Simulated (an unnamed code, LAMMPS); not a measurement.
# A ladder of settings on glassy 57SiO2-36ZnO-7P2O5 (mol %) (128 atoms)

Aim: see how far forces, energy, pressure and gap of glassy 57SiO2-36ZnO-7P2O5 (mol %) (128 atoms) move when the settings change, and what each change costs. A setting counts as converged where the r.m.s. difference of forces stays under 1 % of the r.m.s. force.

Calculated with the unnamed code; Kohn-Sham DFT, PBE, PAW (set soft_2), plane waves.

### Step 1. Starting point

The cell holds 128 atoms: 25 Si, 16 Zn, 6 P and 81 O. Cell: a = 12.070 Å, b = 12.070 Å, c = 12.070 Å, α = 90.0°, β = 90.0°, γ = 90.0°. 128 atoms (25 Si, 16 Zn, 6 P, 81 O) placed at random at 2.93 g/cm³, melted at 4000 K for 10 ps at fixed volume with the Morse and Coulomb pair potential with partial charges (Pedone, Malavasi, Menziani, Cormack and Segre, J. Phys. Chem. B 110, 11780 (2006)). Quenched from 4000 K to 300 K at 25 K/ps and fixed volume, held 10 ps at zero pressure.

Limits known from the start: The quench rate of 25 K/ps is many orders above laboratory rates, so the cell is likely richer in defects and strain than a real sample. The starting topology of bonds comes from the classical model, and needn't be the one that DFT or experiment would give. Sampling is at Γ alone, for a cell whose shortest periodic width is 12 Å.

### Step 2. The classical run that made the cell

A classical potential supplies the starting structure, since it reaches far longer times than DFT.

This step: classical MD, Morse and Coulomb pair potential with partial charges (Pedone, Malavasi, Menziani, Cormack and Segre, J. Phys. Chem. B 110, 11780 (2006)) (LAMMPS 22 Jul 2025 - Update 4).

Input file in.lmp:

```
# melt-quench of Si25Zn16P6O81
units metal
atom_style charge
boundary p p p
region box block 0 12.2356 0 12.2356 0 12.2356
create_box 4 box
mass 1 28.0850   # Si
mass 2 65.3800   # Zn
mass 3 30.9738   # P
mass 4 15.9990   # O
create_atoms 1 random 25 755354 NULL overlap 1.5 maxtry 2000
create_atoms 2 random 16 755361 NULL overlap 1.5 maxtry 2000
create_atoms 3 random 6 755368 NULL overlap 1.5 maxtry 2000
create_atoms 4 random 81 755375 NULL overlap 1.5 maxtry 2000
pair_style hybrid/overlay pedone 5.5 coul/long 8.0
pair_coeff * * coul/long
pair_coeff 1 4 pedone 0.340554 2.006700 2.100000 1   # Si-O
pair_coeff 2 4 pedone 0.001221 3.150679 2.851850 1   # Zn-O
pair_coeff 3 4 pedone 0.831326 2.585833 1.800790 1   # P-O
pair_coeff 4 4 pedone 0.042395 1.379316 3.618701 22   # O-O
set type 1 charge 2.4
set type 2 charge 1.2
set type 3 charge 3
set type 4 charge -1.2
kspace_style pppm 1.0e-4
neigh_modify delay 0 every 1 check yes
thermo_style custom step time temp pe press density
thermo_modify norm yes
timestep 0.002
thermo 100
min_style cg
minimize 1e-4 1e-4 200 2000
reset_timestep 0
velocity all create 4000 755355 mom yes dist gaussian
# [... 11 lines left out ...]
fix md all nvt temp 4000 300 0.2
run 74000 post no
unfix md
thermo 1666
fix md all npt temp 300 300 0.2 iso 0 0 2
run 5000 post no
unfix md
write_dump all custom glass.dump id type xs ys zs modify sort id
```

Run with:

```sh
$ lmp -in in.lmp -log none -nocite
```

Numbers of over 12 decimals in the logs are rounded to 6 here.

What it wrote:

```text
LAMMPS (22 Jul 2025 - Update 4)
Created orthogonal box = (0 0 0) to (12.2356 12.2356 12.2356)
Created 25 atoms
Created 16 atoms
Created 6 atoms
Created 81 atoms
PPPM initialization ...
  G vector (1/distance) = 0.3921083
  grid = 15 15 15
  estimated relative force accuracy = 3.7090986e-05
   Step          Time           Temp          PotEng         Press         Density
         0   0              0             -3.7871387      542496.03      2.9280016
        89   0.178          0             -15.962999     -22326.456      2.9280016
Minimization stats:
  Stopping criterion = energy tolerance
[... 17 lines left out ...]
[... 1 line left out ...]
   Step          Time           Temp          PotEng         Press         Density
[... 12 lines left out ...]
   Step          Time           Temp          PotEng         Press         Density
[... 1 line left out ...]
     81634   163.268        300.38363     -16.178121     -4310.1016      3.0240456
     83300   166.6          250.63209     -16.171951     -4021.8838      3.0574986
     84966   169.932        303.95719     -16.174513     -2259.961       3.0633865
     85000   170            269.99927     -16.170586      1459.9526      3.0504199
```

### Step 3. Plane-wave single point

The first run fixes the reference, at a cutoff of 420 eV.

Input file input.yaml:

```yaml
crystal:
  lattice:
    - [12.06968, 0.0, 0.0]
    - [0.0, 12.06968, 0.0]
    - [0.0, 0.0, 12.06968]
  atoms:
    - { symbol: Si, position: [0.94396, 0.54834, 0.52642] }
    - { symbol: Si, position: [0.45441, 0.19107, 0.45244] }
    - { symbol: Si, position: [0.79898, 0.83368, 0.96949] }
    - { symbol: Si, position: [0.92209, 0.79594, 0.44836] }
    - { symbol: Si, position: [0.18035, 0.78526, 0.47698] }
    - { symbol: Si, position: [0.63432, 0.20199, 0.26824] }
    - { symbol: Si, position: [0.55773, 0.32236, 0.65085] }
    - { symbol: Si, position: [0.69785, 0.10037, 0.71295] }
    - { symbol: Si, position: [0.50209, 0.92524, 0.74958] }
    - { symbol: Si, position: [0.10642, 0.21147, 0.08885] }
    - { symbol: Si, position: [0.102, 0.09529, 0.70161] }
    - { symbol: Si, position: [0.32645, 0.09836, 0.83241] }
    - { symbol: Si, position: [0.51894, 0.08378, 0.09173] }
    - { symbol: Si, position: [0.03225, 0.88849, 0.85883] }
    - { symbol: Si, position: [0.86576, 0.48268, 0.08638] }
    - { symbol: Si, position: [0.4772, 0.52147, 0.79494] }
    - { symbol: Si, position: [0.03106, 0.29687, 0.83487] }
    - { symbol: Si, position: [0.15098, 0.53928, 0.36774] }
    - { symbol: Si, position: [0.20001, 0.97634, 0.04267] }
    - { symbol: Si, position: [0.18267, 0.73712, 0.73726] }
    - { symbol: Si, position: [0.08405, 0.11389, 0.44611] }
    - { symbol: Si, position: [0.13162, 0.485, 0.69629] }
    - { symbol: Si, position: [0.8575, 0.23414, 0.15379] }
    - { symbol: Si, position: [0.92567, 0.79803, 0.18908] }
    - { symbol: Si, position: [0.73235, 0.08214, 0.96587] }
    - { symbol: Zn, position: [0.70289, 0.88432, 0.58269] }
    - { symbol: Zn, position: [0.2627, 0.95746, 0.30765] }
    - { symbol: Zn, position: [0.30452, 0.34821, 0.26513] }
    - { symbol: Zn, position: [0.68215, 0.56629, 0.2623] }
    - { symbol: Zn, position: [0.8278, 0.13992, 0.47094] }
    - { symbol: Zn, position: [0.30664, 0.66192, 0.9304] }
    - { symbol: Zn, position: [0.34704, 0.2633, 0.02745] }
    [... 90 atom lines left out ...]
    - { symbol: O, position: [0.83125, 0.8751, 0.496] }
    - { symbol: O, position: [0.59806, 0.11723, 0.99023] }
    - { symbol: O, position: [0.09692, 0.06868, 0.5712] }
    - { symbol: O, position: [0.5946, 0.77569, 0.04372] }
    - { symbol: O, position: [0.37484, 0.52744, 0.87775] }
    - { symbol: O, position: [0.81669, 0.49262, 0.96277] }
kpoints:
  mp_grid: { grid: [1, 1, 1] }
hamiltonian:
  xc: pbe
scf:
  occupations: { method: fixed }
output:
  forces: true
  stress: true
  populations: true
  dos:
    method: { smearing: { sigma: 0.08 } }
    de: 0.1
    projected: { site_lists: { O: [O], P: [P], Si: [Si], Zn: [Zn] } }
  eigenvalues: true
  write_density: true
  write_potential: true
  volumetric_format: npy
```

Run with:

```sh
$ dft run input.yaml --threads 4 --pin off --max-ram 8192MiB --backend cpu --events-out ev --progress --plain --runs-dir out
```

What it wrote:

```text
Engine: dft, x86_64-unknown-linux-gnu
Pseudopotentials: kind: paw
Pseudopotential: Si, paw, valence charge 4, recommended cutoff 420 eV (normal), Si.paw
Pseudopotential: Zn, paw, valence charge 12, recommended cutoff 420 eV (normal), Zn.paw
Pseudopotential: P, paw, valence charge 5, recommended cutoff 420 eV (normal), P.paw
Pseudopotential: O, paw, valence charge 6, recommended cutoff 420 eV (normal), O.paw
[... 5 lines on functional and potentials left out ...]
Crystal: 128 atoms, lattice volume = 1758.277 Å³
Basis set: ecut = 420 eV, 34457 PW (Γ), exchange–correlation on 162×162×162 points (8 copies of the dense FFT grid, shifted against one another)
Bands: 532, of which v1, the nominal top of the filled ones, is band 404 counted from 1 (403 counted from 0)
Symmetry: 1 space group operations
Space group: P1 (ITA 1), of the structure as read, at distance tolerance 1.2e-4 Å
k-points: 1
[... 9 lines on functional and potentials left out ...]
Initial density: superposition of atomic densities (neutral atoms: chi_scale 0, normalization atom), corrected by the library's trained network
Initial wavefunctions: pseudopotential atomic-orbital guess
Functional: x = pbe(κ = 0.804, μ = 0.219515), c = pbe(β = 0.066725)
SCF iter   1: F=—  HF=-119575.262438 eV  |F-HF|=—  |Δ(HF+E_count)|=         —  Δρ=2.55e-3  dr2=1.60e-1  ethr=1.77e-3  ⟨swp⟩=5.0  Hψ=2050  notcnv=0  defer=124
preconditioner: auto → Resta (q_TF=auto, 2.397 Å⁻¹)  ε∞=3.7  [insulator: Δε(μ)=2.591 eV  Ē_g=15.209 eV  n_scr=436 (ndim 8)  ℏωp=25.2 eV  f_vac=0.183  ε∞_Penn≈3.7]
SCF iter   2: F=—  HF=-119575.242908 eV  |F-HF|=—  |Δ(HF+E_count)|=   1.95e-2  Δρ=1.33e-3  dr2=4.40e-2  ethr=1.98e-5  ⟨swp⟩=3.0  Hψ=986  notcnv=0  defer=126
SCF iter   3: F=—  HF=-119575.241499 eV  |F-HF|=—  |Δ(HF+E_count)|=   1.41e-3  Δρ=6.77e-4  dr2=1.40e-2  ethr=5.45e-6  ⟨swp⟩=2.0  Hψ=739  notcnv=0  defer=126
SCF iter   4: F=—  HF=-119575.239098 eV  |F-HF|=—  |Δ(HF+E_count)|=   2.40e-3  Δρ=2.77e-4  dr2=1.73e-3  ethr=1.73e-6  ⟨swp⟩=3.0  Hψ=759  notcnv=0  defer=126
SCF iter   5: F=—  HF=-119575.238894 eV  |F-HF|=—  |Δ(HF+E_count)|=   2.04e-4  Δρ=1.70e-4  dr2=5.42e-4  ethr=2.14e-7  ⟨swp⟩=3.0  Hψ=847  notcnv=0  defer=126
SCF iter   6: F=—  HF=-119575.238858 eV  |F-HF|=—  |Δ(HF+E_count)|=   3.57e-5  Δρ=4.83e-5  dr2=5.07e-5  ethr=6.70e-8  ⟨swp⟩=3.0  Hψ=755  notcnv=0  defer=126
SCF iter   7: F=—  HF=-119575.243322 eV  |F-HF|=—  |Δ(HF+E_count)|=   4.46e-3  Δρ=2.61e-5  dr2=1.09e-5  ethr=6.27e-9  ⟨swp⟩=3.0  Hψ=982  notcnv=0  defer=126
SCF iter   8: F=—  HF=-119575.243324 eV  |F-HF|=—  |Δ(HF+E_count)|=   1.54e-6  Δρ=1.15e-5  dr2=2.22e-6  ethr=1.35e-9  ⟨swp⟩=3.0  Hψ=758  notcnv=0  defer=126
SCF iter   9: F=—  HF=-119575.243325 eV  |F-HF|=—  |Δ(HF+E_count)|=   8.89e-7  Δρ=5.29e-6  dr2=4.40e-7  ethr=2.75e-10  ⟨swp⟩=3.0  Hψ=767  notcnv=0  defer=126
SCF iter  10: F=-119575.243325 eV  HF=-119575.243325 eV  |F-HF|=1.45e-8  |Δ(HF+E_count)|=   9.63e-9  Δρ=1.86e-6  dr2=6.39e-8  ethr=1.24e-11  ⟨swp⟩=27.0  Hψ=6182  notcnv=0
SCF 1 converged in 10 iterations: F = -119575.243325 eV  dr2 = 6.39e-8
  greatest PAW one-centre occupation: 0.993 electrons in one spin orbital (limit 2), on the Zn atom at site 37 (counted from 0), in its partial waves of l = 2
WARN: The input density's exchange-correlation potential varies sharply where the density is thin. Do not read a vacuum level from v_tot or v_xc, or from such a field of the output density. On a cell that repeats whose density bears no net charge and no dipole along the vacuum's axis use v_es (v_loc + v_h of the components); [...]
SCF converged after 10 iterations
Free energy (F): -119575.243325 eV
Harris-Foulkes:  -119575.243325 eV  (|F-HF|=1.45e-8)
Internal energy: -119575.243325 eV  (E = F + TS)
E sigma→0 (E₀):  -119575.243325 eV
Fermi energy:    3.751037 eV
--- Per-component energies (eV) ---
  E_band       = -2938.463836
  E_kinetic    = 18114.296612
  E_local      = -81046.521958  (includes V_loc(G=0)·N_el)
  E_nonlocal   = 14620.710714
  E_hartree    = 32495.259437
  E_xc         = -9941.441170
  E_vxc        = -10021.678281  (∫ρ·V_xc dr)
  E_paw        = -58455.270226  (= ΣΔE_a)
  E_vpaw       = -9595.983889  (= ΣTr[D̂ρ^β])
  E_aug_tail   = 0.200812  (compensation charges beyond the density's cutoff)
  E_ewald      = -35362.477548
  E_smearing   = -0.000000  (= −TS)
  E_closure    = -0.000000  (closes the sum)
  Σ components = -119575.243325   (vs F -119575.243325, Δ=0.00e0)
--- Forces (eV/Å), atoms counted from 1 ---
  atom   1  Si     2.70261963    -0.47168879    -2.03381249
  atom   2  Si    -0.32801282     3.99359012     0.16598711
  atom   3  Si     1.52642441     1.66688019    -0.27889501
  atom   4  Si     1.80700244    -0.15637912    -0.99525649
  atom   5  Si    -2.87679626    -2.02983540    -0.80171788
  atom   6  Si    -0.48582558     2.30226042    -2.60111045
  atom   7  Si     1.44691085    -3.43082324    -3.65619234
  atom   8  Si    -0.60022873    -0.49821563    -0.64136963
  atom   9  Si     1.24226523     0.02087257     1.89734711
  atom  10  Si    -1.81148642     2.35888592    -3.51561362
  atom  11  Si     0.76273740    -2.07800388     1.23509372
  atom  12  Si    -1.33581093    -4.33520681     0.35780357
  atom  13  Si    -2.10517324    -1.44845927    -1.37836515
  atom  14  Si     0.95604813     1.70831068     0.43223143
[...]
atom 127  O     -0.48079570    -0.56183576     0.33690266
  atom 128  O     -0.03530168     0.91839062     0.07948649
  max |Σ_I F_I| component: 4.41e-5 eV/Å
--- Stress (GPa, compression-positive) ---
        3.658886      -0.862035       0.404592
       -0.862032       6.083522       0.918901
        0.404594       0.918899       3.077999
  P = ⅓ Tr σ = 4.2735 GPa (42.735 kbar)
--- Band table (eV) ---
  k-point 0: bands = ["-18.6654", "-18.3918", "-18.2899", "-18.1417", [... 516 levels ...], "13.5916", "13.6094", "13.6469", "13.6641", "13.6955", "13.7394", "13.7661", "13.7860", "13.8078", "13.8357", "13.9318", "13.9642"]
--- Löwdin populations: 128 sites ---
  site symbol       q [e]
     0     Si      2.1893
     1     Si      2.2894
     2     Si      2.2491
[...]
127      O      6.7886
  spilling = 0.012396 (of n_electrons = 808.000000)
```

Run time: 76 s. Hardware: 4 threads of AMD EPYC 7R43, shared host; peak memory 2.7 GiB; 4.5 min of CPU time.

The program notes that the exchange-correlation potential is rough where the density is thin.

Read from the output:

* free energy: -119575.2433 eV
* free energy per atom: -934.1816 eV/atom
* SCF cycles: 10
* pressure: 4.273 GPa
* r.m.s. force component: 1.331 eV/Å
* longest force: 5.218 eV/Å
* Fermi energy: 3.751 eV
* gap (highest filled to lowest empty level): 2.459 eV
* spilling of the projection: 0.0124

The r.m.s. force component of 1.3 eV/Å and the pressure of 4.3 GPa set the scale for the differences below.

### Step 4. Cutoff 350 eV

The basis is cut, and this run measures the price in accuracy. It goes from 420 to 350 eV.

Changes to input.yaml since step 3:

```diff
@@ -22,4 +22,3 @@
   eigenvalues: true
-  write_density: true
-  write_potential: true
-  volumetric_format: npy
+basis:
+  ecutwfc: "350 eV"
```

What it wrote:

```text
Warning: basis.ecutwfc = 350 eV is below the records' recommended 420 eV, and the density's cutoff is lower with it unless basis.ecutrho_ratio is high enough to keep the records' density cutoff: compare with a run at a higher cutoff
[...]
Crystal: 128 atoms, lattice volume = 1758.277 Å³
Basis set: ecut = 350 eV, 26001 PW (Γ), exchange–correlation on 150×150×150 points (8 copies of the dense FFT grid, shifted against one another)
Bands: 532, of which v1, the nominal top of the filled ones, is band 404 counted from 1 (403 counted from 0)
Symmetry: 1 space group operations
[...]
k-points: 1
[...]
SCF iter   1: F=—  HF=-119567.607666 eV  |F-HF|=—  |Δ(HF+E_count)|=         —  Δρ=5.99e-3  dr2=2.62e-1  ethr=1.77e-3  ⟨swp⟩=5.0  Hψ=2050  notcnv=0  defer=124
[...]
SCF iter   9: F=—  HF=-119567.629283 eV  |F-HF|=—  |Δ(HF+E_count)|=   5.85e-7  Δρ=5.56e-6  dr2=4.70e-7  ethr=4.00e-10  ⟨swp⟩=2.0  Hψ=751  notcnv=0  defer=126
SCF iter  10: F=-119567.629283 eV  HF=-119567.629283 eV  |F-HF|=4.86e-8  |Δ(HF+E_count)|=   1.40e-7  Δρ=2.32e-6  dr2=7.85e-8  ethr=1.24e-11  ⟨swp⟩=20.0  Hψ=3733  notcnv=0
SCF 1 converged in 10 iterations: F = -119567.629283 eV  dr2 = 7.85e-8
[...]
SCF converged after 10 iterations
Free energy (F): -119567.629283 eV
[...]
Internal energy: -119567.629283 eV  (E = F + TS)
E sigma→0 (E₀):  -119567.629283 eV
Fermi energy:    3.750264 eV
[...]
Σ components = -119567.629283   (vs F -119567.629283, Δ=0.00e0)
--- Forces (eV/Å), atoms counted from 1 ---
  atom   1  Si     2.71241079    -0.47676594    -2.04995139
  atom   2  Si    -0.31866624     4.00270109     0.17375553
  atom   3  Si     1.53319149     1.68053610    -0.27423660
  atom   4  Si     1.82152766    -0.16249307    -0.99962758
[...]
atom 128  O     -0.04439303     0.90109744     0.06540857
  max |Σ_I F_I| component: 8.48e-5 eV/Å
--- Stress (GPa, compression-positive) ---
        3.548119      -0.866413       0.410404
       -0.866409       5.960417       0.926371
        0.410405       0.926369       2.978819
  P = ⅓ Tr σ = 4.1625 GPa (41.625 kbar)
--- Band table (eV) ---
[...]
--- Löwdin populations: 128 sites ---
  site symbol       q [e]
     0     Si      2.1841
     1     Si      2.2845
     2     Si      2.2438
[...]
127      O      6.7936
  spilling = 0.012117 (of n_electrons = 808.000000)
```

Wall time 50 s (4 threads); peak memory 2.1 GiB; 3 min of CPU time.

The program notes that the cutoff lies under the one recommended for these potentials.

Forces differ from the reference by 10 meV/Å r.m.s., 0.77 % of their size, within a tolerance of 1 %; the energy by +59 meV/atom, the pressure by -0.11 GPa and the gap by -0.0084 eV.

### Step 5. Cutoff 200 eV

A lower cutoff means fewer plane waves; the question is what that does to the forces. It goes from 420 to 200 eV.

Changes to input.yaml since step 4:

```diff
@@ -18,3 +18,3 @@
   dos:
-    method: { smearing: { sigma: 0.08 } }
+    method: { smearing: { sigma: 0.1 } }
     de: 0.1
@@ -23,2 +23,2 @@
 basis:
-  ecutwfc: "350 eV"
+  ecutwfc: "200 eV"
```

What it wrote:

```text
[...]
Crystal: 128 atoms, lattice volume = 1758.277 Å³
Basis set: ecut = 200 eV, 11123 PW (Γ), exchange–correlation on 120×120×120 points (8 copies of the dense FFT grid, shifted against one another)
Bands: 532, of which v1, the nominal top of the filled ones, is band 404 counted from 1 (403 counted from 0)
Symmetry: 1 space group operations
[...]
k-points: 1
[...]
SCF iter   1: F=—  HF=-118962.356447 eV  |F-HF|=—  |Δ(HF+E_count)|=         —  Δρ=1.43e-1  dr2=1.44e2  ethr=1.77e-3  ⟨swp⟩=6.0  Hψ=2037  notcnv=0  defer=126
[...]
SCF iter  12: F=-118890.097650 eV  HF=-118890.097650 eV  |F-HF|=9.30e-9  |Δ(HF+E_count)|=   3.26e-8  Δρ=7.91e-7  dr2=9.57e-9  ethr=1.24e-11  ⟨swp⟩=4.0  Hψ=1512  notcnv=0
SCF 1 converged in 12 iterations: F = -118890.097650 eV  dr2 = 9.57e-9
[...]
SCF converged after 12 iterations
Free energy (F): -118890.097650 eV
[...]
Internal energy: -118890.097650 eV  (E = F + TS)
E sigma→0 (E₀):  -118890.097650 eV
Fermi energy:    3.802126 eV
[...]
--- Forces (eV/Å), atoms counted from 1 ---
  atom   1  Si     2.39921164    -0.18948855    -1.55715428
  atom   2  Si    -0.57693828     3.08107304    -0.06150647
  atom   3  Si     1.41245434     1.25657065    -0.28805027
  atom   4  Si     1.23101696    -0.06701905    -0.70949320
  atom   5  Si    -2.49273753    -1.63657700    -0.49692211
  atom   6  Si    -0.69618492     1.81496022    -2.16599959
  atom   7  Si     1.16565145    -2.96017705    -3.23320774
  atom   8  Si    -0.19844199    -0.04817347    -0.65198527
  atom   9  Si     0.46224215     0.13606142     1.53214495
  atom  10  Si    -1.10030953     2.03523301    -3.01522560
  atom  11  Si     0.60624947    -1.84711440     1.06452627
  atom  12  Si    -1.11196060    -3.58870551     0.31843256
  atom  13  Si    -1.98337097    -0.71071983    -0.99351354
  atom  14  Si     0.75351709     1.37718574     0.28009099
[...]
atom 127  O     -0.34107662    -1.17603318     0.38792611
  atom 128  O     -0.34956359     0.97876249    -0.33071220
  max |Σ_I F_I| component: 1.07e-3 eV/Å
--- Stress (GPa, compression-positive) ---
        6.642317      -0.888891       0.085249
       -0.888888       8.996619       0.722613
        0.085251       0.722613       7.599210
  P = ⅓ Tr σ = 7.7460 GPa (77.460 kbar)
--- Band table (eV) ---
[...]
--- Löwdin populations: 128 sites ---
  site symbol       q [e]
     0     Si      2.1122
     1     Si      2.2064
     2     Si      2.1732
[...]
127      O      6.8470
  spilling = 0.010614 (of n_electrons = 808.000000)
```

It took 32 s on 4 threads; peak memory 1.2 GiB; 1.9 min of CPU time.

Forces differ from the reference by 569 meV/Å r.m.s., 43 % of their size, far over a tolerance of 1 %; the energy by +5353 meV/atom, the pressure by +3.5 GPa and the gap by -0.33 eV. The setting is coarser than the default on purpose.

(Continued in part 2 of 3.)

[Logs are printed without paths, hosts, clocks, repeated set-up lines and the standing remarks that a program may print on its own settings, such as how far it seeks lower states.]

[Hosts, paths, dates, database ids (printed as entryN), source tags and the programs' standing remarks are cut or masked in the printed files.]
